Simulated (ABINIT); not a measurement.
## BaO: optical spectrum from first principles

Wanted: where BaO starts to absorb, how strongly, and its refractive index. The cell comes from an older database entry, whose edges can differ from later determinations, mostly by under a per cent.

Calculated with ABINIT 10.8.3; DFT, PBE, plane waves with norm-conserving potentials (PseudoDojo 0.4.1), scalar-relativistic, independent-particle linear optical response without local fields.

The database entry behind the starting cell differs from later determinations by our own check (about 0.7 % short), so it need not match the best structure at ambient conditions.

## (1) The starting structure

Symmetry: Fm-3m, No. 225, cubic system. The conventional cell has a = 5.500 Å, b = 5.500 Å, c = 5.500 Å, α = 90.00°, β = 90.00°, γ = 90.00°. Nearest to Ba lie 6 O at 2.75 Å. Nearest to O lie 6 Ba at 2.75 Å. Farther neighbours and most contacts between anions are not listed.

## (2) Ground state, bands and velocity matrix elements

The self-consistent density comes first; it also tells whether there is a gap, which decides the occupations and the need for a Drude term.

This step: DFT, PBE, plane waves with norm-conserving potentials (PseudoDojo 0.4.1), scalar-relativistic, ground state, bands at fixed density and velocity matrix elements (ABINIT 10.8.3).

run.abi

```
# ground state, bands on a dense mesh, and the derivatives d/dk of the wave functions
ndtset 3

ngkpt1 7 7 7
shiftk1 0.0 0.0 0.0
tolvrs1 1.0d-12
nband1 12
prtden1 1

iscf2 -2
getden2 1
ngkpt2 10 10 10
shiftk2 0.0 0.0 0.0
kptopt2 1
nband2 26
nbdbuf2 4
tolwfr2 1.0d-14

optdriver3 8
wfk_task3 "wfk_ddk"
prtevk3 1
getwfk3 2
getden3 1
iscf3 -2
ngkpt3 10 10 10
shiftk3 0.0 0.0 0.0
kptopt3 1
nband3 26

nshiftk 1
occopt 3
tsmear 0.001837
ecut 45.0
nstep 80
iomode 3
chksymbreak 0
chkprim 0
chksymtnons 0
acell 3*1.0 Angstrom
rprim
  0.000000000000 2.750000000000 2.750000000000
  2.750000000000 0.000000000000 2.750000000000
  2.750000000000 2.750000000000 0.000000000000
natom 2
ntypat 2
znucl 56 8
typat 1 2
xred
  0.000000000000 0.000000000000 0.000000000000
  0.500000000000 0.500000000000 0.500000000000
pseudos "Ba.upf, O.upf"
```

On the command line:

```
mpirun -n 4 abinit run.abi
```

Numbers of over 12 decimals in the logs are rounded to 6 here.

What it wrote:

```text
DATASET    1 : space group Fm -3 m (#225); Bravais cF (face-center cubic)
 DATASET    2 : space group Fm -3 m (#225); Bravais cF (face-center cubic)
 DATASET    3 : space group Fm -3 m (#225); Bravais cF (face-center cubic)
            ngfft          48      48      48
                         0.06997    0.06997    0.06997    0.03499    0.01749    0.06997
                         0.06997    0.03499    0.01749    0.03499    0.06997    0.13994
                         0.00600    0.02400    0.02400    0.02400    0.02400    0.02400
                         0.02400    0.02400    0.01200    0.00600    0.02400    0.02400
                         0.02400    0.02400    0.02400    0.01200    0.00600    0.02400
                         0.02400    0.02400    0.01200    0.00600    0.02400    0.01200
                         0.00300    0.02400    0.04800    0.04800    0.02400    0.02400
                         0.04800    0.04800    0.04800    0.02400    0.02400    0.04800
                         0.02400    0.01200    0.02400    0.02400    0.01200
                         0.00600    0.02400    0.02400    0.02400    0.02400    0.02400
                         0.02400    0.02400    0.01200    0.00600    0.02400    0.02400
                         0.02400    0.02400    0.02400    0.01200    0.00600    0.02400
                         0.02400    0.02400    0.01200    0.00600    0.02400    0.01200
                         0.00300    0.02400    0.04800    0.04800    0.02400    0.02400
                         0.04800    0.04800    0.04800    0.02400    0.02400    0.04800
                         0.02400    0.01200    0.02400    0.02400    0.01200
== DATASET  1 ==================================================================
 Real(R)+Recip(G) space primitive vectors, cartesian coordinates (Bohr,Bohr^-1):
 R(1)=  0.0000000  5.1967468  5.1967468  G(1)= -0.0962140  0.0962140  0.0962140
 R(2)=  5.1967468  0.0000000  5.1967468  G(2)=  0.0962140 -0.0962140  0.0962140
 R(3)=  5.1967468  5.1967468  0.0000000  G(3)=  0.0962140  0.0962140 -0.0962140
 Unit cell volume ucvol=  2.8068854E+02 bohr^3
 Angles (23,13,12)=  6.00000000E+01  6.00000000E+01  6.00000000E+01 degrees
 getcut: wavevector=  0.0000  0.0000  0.0000  ngfft=  48  48  48
     iter   Etot(hartree)      deltaE(h)  residm     vres2
 ETOT  1  -44.473507034171    -4.447E+01 5.836E-02 1.998E+03
 ETOT  2  -43.754549245888     7.190E-01 2.968E-03 6.585E+03
 ETOT  3  -44.693770301531    -9.392E-01 1.415E-02 2.594E+02
 ETOT  4  -44.728613891835    -3.484E-02 5.612E-04 9.484E+00
 ETOT  5  -44.727133247666     1.481E-03 1.450E-04 1.754E+01
 ETOT  6  -44.729285809674    -2.153E-03 3.539E-05 1.201E+00
 ETOT  7  -44.729371872090    -8.606E-05 5.806E-05 5.398E-01
 ETOT  8  -44.729437933573    -6.606E-05 2.666E-04 9.787E-03
 ETOT  9  -44.729439107118    -1.174E-06 2.083E-03 2.276E-04
 ETOT 10  -44.729439125263    -1.814E-08 7.909E-05 4.059E-06
 ETOT 11  -44.729439125920    -6.574E-10 2.549E-04 1.437E-07
 ETOT 12  -44.729439125939    -1.832E-11 6.218E-06 3.556E-09
 ETOT 13  -44.729439125937     1.222E-12 1.909E-05 2.503E-11
 ETOT 14  -44.729439125937     2.345E-13 4.077E-07 1.257E-13
 At SCF step   14       vres2   =  1.26E-13 < tolvrs=  1.00E-12 =>converged.
 Cartesian components of stress tensor (hartree/bohr^3)
  sigma(1 1)= -1.28556948E-04  sigma(3 2)=  0.00000000E+00
  sigma(2 2)= -1.28556948E-04  sigma(3 1)=  0.00000000E+00
  sigma(3 3)= -1.28556948E-04  sigma(2 1)=  0.00000000E+00
 Mean square residual over all n,k,spin=   29.377E-10; max=  40.768E-08
 Fermi (or HOMO) energy (hartree) =   0.24916   Average Vxc (hartree)=  -0.36572
 Eigenvalues (hartree) for nkpt=  20  k points:
 kpt#   1, nband= 12, wtk=  0.00292, kpt=  0.0000  0.0000  0.0000 (reduced coord)
  -0.73980   -0.34026   -0.16861   -0.16861   -0.16861    0.19608    0.19608    0.19608
   0.34664    0.38497    0.38497    0.38497
   2.00000    2.00000    2.00000    2.00000    2.00000    2.00000    2.00000    2.00000
   0.00000    0.00000    0.00000    0.00000
kinetic             :  1.75957962602820E+01
hartree             :  7.15022230812964E+00
xc                  : -1.09336618015520E+01
Ewald energy        : -3.62875665574323E+01
psp_core            :  1.87806496535707E+00
local_psp           : -2.50890234062013E+01
non_local_psp       :  9.56729105483809E-01
internal            : -4.47294391259331E+01
'-kT*entropy'       : -4.04344261424354E-12
total_energy        : -4.47294391259371E+01
total_energy_eV     : -1.21715004462197E+03
 Cartesian components of stress tensor (hartree/bohr^3)
  sigma(1 1)= -1.28556948E-04  sigma(3 2)=  0.00000000E+00
  sigma(2 2)= -1.28556948E-04  sigma(3 1)=  0.00000000E+00
  sigma(3 3)= -1.28556948E-04  sigma(2 1)=  0.00000000E+00
-Cartesian components of stress tensor (GPa)         [Pressure=  3.7823E+00 GPa]
== DATASET  2 ==================================================================
 Real(R)+Recip(G) space primitive vectors, cartesian coordinates (Bohr,Bohr^-1):
 R(1)=  0.0000000  5.1967468  5.1967468  G(1)= -0.0962140  0.0962140  0.0962140
 R(2)=  5.1967468  0.0000000  5.1967468  G(2)=  0.0962140 -0.0962140  0.0962140
 R(3)=  5.1967468  5.1967468  0.0000000  G(3)=  0.0962140  0.0962140 -0.0962140
 Unit cell volume ucvol=  2.8068854E+02 bohr^3
 Angles (23,13,12)=  6.00000000E+01  6.00000000E+01  6.00000000E+01 degrees
 getcut: wavevector=  0.0000  0.0000  0.0000  ngfft=  48  48  48
 Mean square residual over all n,k,spin=   43.730E-16; max=  99.954E-16
 Eigenvalues (hartree) for nkpt=  47  k points:
 kpt#   1, nband= 26, wtk=  0.00100, kpt=  0.0000  0.0000  0.0000 (reduced coord)
  -0.73980   -0.34026   -0.16861   -0.16861   -0.16861    0.19608    0.19608    0.19608
   0.34664    0.38497    0.38497    0.38497    0.47026    0.47026    0.56138    0.87756
   0.87756    0.87756    1.09456    1.09456    1.09456    1.13207    1.13207    1.13207
== DATASET  3 ==================================================================
            ngfft          48      48      48
                         0.06997    0.06997    0.06997    0.03499    0.01749    0.06997
                         0.06997    0.03499    0.01749    0.03499    0.06997    0.13994
[...]
0.00300    0.02400    0.04800    0.04800    0.02400    0.02400
                         0.04800    0.04800    0.04800    0.02400    0.02400    0.04800
                         0.02400    0.01200    0.02400    0.02400    0.01200
                         0.00600    0.02400    0.02400    0.02400    0.02400    0.02400
                         0.02400    0.02400    0.01200    0.00600    0.02400    0.02400
                         0.02400    0.02400    0.02400    0.01200    0.00600    0.02400
                         0.02400    0.02400    0.01200    0.00600    0.02400    0.01200
                         0.00300    0.02400    0.04800    0.04800    0.02400    0.02400
                         0.04800    0.04800    0.04800    0.02400    0.02400    0.04800
                         0.02400    0.01200    0.02400    0.02400    0.01200
[shortened to cell, iterations, levels, energies and stress; the echo of variables, forces, comments, warnings and credits are left out]
```

Run time: 32 s. Hardware: 4 MPI ranks of Arm Neoverse V2, shared host; peak memory 0.12 GiB; 2.1 min of CPU time.

Numbers from this step:

- total energy: -44.73 Ha
- gap on the k-mesh: 1.938 eV
- direct gap on the mesh: 1.938 eV

There is a gap, 1.94 eV on this mesh (points off the mesh can give less), so no carriers' term is needed.

## (3) Optical response

The spectrum is a sum over vertical transitions between filled and empty bands at the fixed density, so many empty bands are needed.

This step: DFT, PBE, plane waves with norm-conserving potentials (PseudoDojo 0.4.1), scalar-relativistic, independent-particle linear optical response without local fields (ABINIT 10.8.3).

optic.abi

```
&FILES
 ddkfile_1 = 'runo_DS3_1_EVK.nc',
 ddkfile_2 = 'runo_DS3_2_EVK.nc',
 ddkfile_3 = 'runo_DS3_3_EVK.nc',
 wfkfile = 'runo_DS2_WFK.nc'
/
&PARAMETERS
 broadening = 0.001470,
 domega = 0.0014700,
 maxomega = 0.58799,
 scissor = 0.0,
 tolerance = 0.002,
 nband_sum = 22
/
&COMPUTATIONS
 num_lin_comp = 1,
 lin_comp = 11,
 num_nonlin_comp = 0,
 num_linel_comp = 0,
 num_nonlin2_comp = 0
/
```

On the command line:

```
optic optic.abi
```

What it wrote:

```text

 OPTIC has originally been developed by
 S. Sharma, J. K. Dewhurst and C. Ambrosch-Draxl, Phys. Rev. B 67, 165332 (2003), and
 S. Sharma and C. Ambrosch-Draxl, Physica Scripta T 109 (2004).

 rprimd(bohr)      =   0.00000   5.19675   5.19675
                       5.19675   0.00000   5.19675
                       5.19675   5.19675   0.00000
 natom             =       2
 nkpt,mband        =      47      26
 ecut              =  45.00000 Ha
 newocc: new Fermi energy is       0.248492 , with nelect=     16.000000, Number of bisection calls: 12
 Fermi level: 6.7618  (eV)

 fermie            =   0.24849 Ha   6.76181 eV
 Scissor shift     =   0.00000 Ha
 Tolerance on closeness to singularities     =   0.00200 Ha
 Smearing factor      =   0.00147 Ha
 Will use the antiresonant approximation (meaning that the antiresonant terms are neglected)
 Will not perform the bands decomposition
 linear coeffs to be calculated :
 11
 non-linear coeffs to be calculated :

 electronic part of electro-optic coeffs to be calculated :

 non-linear coeffs (V2) to be calculated :

 linear optic matrix elements will be printed :0
 optic : Call pmat2cart
 No scissor shift to be applied. Returning to main optic routine.
 optic : Call linopt
  linopt            1           1
 calculated the component:           1           1   of dielectric function
  with broadening:         (0.000000,1.46999999999999995E-003)
 and scissors shift:   0.000000
 energy window:   51.454725      eV   1.890926      Ha
 optic : Call nlinopt
 optic : Call linelop
 optic : Call nonlinopt

================================================================================

 Calculation completed.
-
program: optic
version: 10.8.3
start_datetime:
end_datetime:
overall_cpu_time:           0.1
overall_wall_time:           0.1
mpi_procs: 1
omp_threads: 1
...
```

Wall time 0.57 s (1 thread); peak memory 0.05 GiB.

Read-outs, printed or worked out from the files:

* electronic dielectric constant ε∞, mean over x, y and z (by symmetry where fewer were run): 4.404
* centre of weight of the strongest loss peak in the window: 10.71 eV

The Im ε, E ∥ x has structure finer than the step of the table below, so its rows give means over 0.5 eV, whole bins alone (the curve runs from 0.0400 to 15.9 eV). Peaks (eV: height): 6.12: 6.91, 6.68: 5.91, 7.16: 5.93, 7.52: 9.82, 7.84: 8.31, 8.04: 8.78, 8.72: 5.82.

Sum at mesh points, not converged in k; values under the direct gap are tails of Lorentzian lines. Im ε, E ∥ x against photon energy; means over each step:

```
photon energy (eV)  Im ε, E ∥ x
               0.5      0.00372
               1.0      0.00846
               1.5       0.0173
               2.0        0.140
               2.5        0.730
               3.0        0.890
               3.5        0.877
               4.0         1.08
               4.5         1.80
               5.0         1.52
               5.5         2.62
               6.0         3.40
               6.5         4.92
               7.0         4.47
               7.5         5.88
               8.0         6.11
               8.5         4.16
               9.0         3.92
               9.5         3.36
              10.0         2.11
              10.5         1.26
              11.0        0.939
              11.5        0.568
              12.0         1.25
              12.5         1.47
              13.0         1.30
              13.5         2.12
              14.0         2.54
              14.5         2.99
              15.0         3.20
              15.5         2.92
```

The reflectivity at normal incidence, E ∥ x has structure finer than the step of the table below, so its rows give means over 0.5 eV, whole bins alone (the curve runs from 0.0400 to 15.9 eV). Peaks (eV: height): 7.52: 38.4, 7.84: 36.3, 8.08: 43.3, 9.12: 35.1, 9.56: 36.3, 9.68: 40.2, 10.16: 35.5.

Sum at mesh points, not converged in k. The reflectivity at normal incidence, E ∥ x by photon energy; means over each step:

```
photon energy (eV)  reflectivity at normal incidence, E ∥ x (%)
               0.5                                         12.7
               1.0                                         12.9
               1.5                                         13.4
               2.0                                         14.6
               2.5                                         15.3
               3.0                                         14.8
               3.5                                         15.6
               4.0                                         15.6
               4.5                                         17.9
               5.0                                         17.4
               5.5                                         19.4
               6.0                                         22.4
               6.5                                         24.3
               7.0                                         22.1
               7.5                                         27.4
               8.0                                         32.1
               8.5                                         24.7
               9.0                                         28.0
               9.5                                         29.8
              10.0                                         24.3
              10.5                                         16.3
              11.0                                         6.88
              11.5                                         2.52
              12.0                                         7.01
              12.5                                         7.43
              13.0                                         8.34
              13.5                                         11.6
              14.0                                         14.2
              14.5                                         16.0
              15.0                                         17.1
              15.5                                         21.1
```

The loss function −Im 1/ε at q → 0, E ∥ x has structure finer than the step of the table below, so its rows give means over 0.5 eV, whole bins alone (the curve runs from 0.0400 to 15.9 eV). Peaks (eV: height): 9.84: 0.590, 10.04: 0.486, 10.20: 0.690, 10.48: 1.03, 10.64: 0.946, 10.80: 0.826, 11.00: 0.964.

Sum at mesh points, not converged in k; values under the direct gap are tails of Lorentzian lines. Loss function −Im 1/ε at q → 0, E ∥ x against energy loss; means over each step:

energy loss (eV), loss function −Im 1/ε at q → 0, E ∥ x and a bar:
```
      0.5       0.00 
      1.0       0.00 
      1.5       0.00 
      2.0       0.01 
      2.5       0.03 #
      3.0       0.04 #
      3.5       0.03 #
      4.0       0.04 ##
      4.5       0.06 ##
      5.0       0.05 ##
      5.5       0.07 ###
      6.0       0.07 ###
      6.5       0.10 ####
      7.0       0.13 #####
      7.5       0.12 #####
      8.0       0.16 ######
      8.5       0.23 #########
      9.0       0.26 ##########
      9.5       0.29 ###########
     10.0       0.47 ##################
     10.5       0.76 ##############################
     11.0       0.72 ############################
     11.5       0.26 ##########
     12.0       0.20 ########
     12.5       0.27 ###########
     13.0       0.15 ######
     13.5       0.20 ########
     14.0       0.25 ##########
     14.5       0.21 ########
     15.0       0.24 #########
     15.5       0.35 ##############
```

From ε follow the optical constants at some laser and lamp lines:

```
wavelength (nm)     n      k  R (%)     1/α
           1064  2.13  0.002   13.0   35 µm
            633  2.23  0.012   14.5  4.4 µm
            532  2.33  0.115   16.1  368 nm
            450  2.18  0.084   13.8  427 nm
            405  2.11  0.326   13.7   99 nm
            365  2.20  0.127   14.2  229 nm
            193  2.54  0.987   24.8   16 nm
```

Below the direct gap, k and the depth come from the tails of the Lorentzian lines, not from transitions.

Rows near the edge hang on the gap, which this functional as a rule makes too small, and phonon-assisted absorption is left out.

## (4) What came out

```
electronic dielectric constant ε∞, mean over x, y and z (by symmetry where fewer were run) (independent particles) : 4.40
centre of weight of the strongest loss peak in the window, first axis                                              : 10.7 eV
```

In words: At this level (PBE, independent particles) BaO has ε∞ = 4.40 and n = 2.11 at 1550 nm. On the mesh the gap is 1.94 eV and the least direct gap 1.94 eV. Excitons and phonon-assisted transitions are missing, and so are local fields; PBE gaps are as a rule too small, which pulls the onset down and ε∞ up. Spin-orbit coupling is left out although heavy atoms are present. The sum runs over mesh points 0.20 Å⁻¹ apart with no interpolation, so peaks are partly noise of the mesh and static values carry its error.

[Logs are printed without paths, hosts, clocks, repeated set-up lines and the standing remarks that a program may print on its own settings, such as how far it seeks lower states.]

[Hosts, paths, dates, database ids (printed as entryN), source tags and the programs' standing remarks are cut or masked in the printed files.]
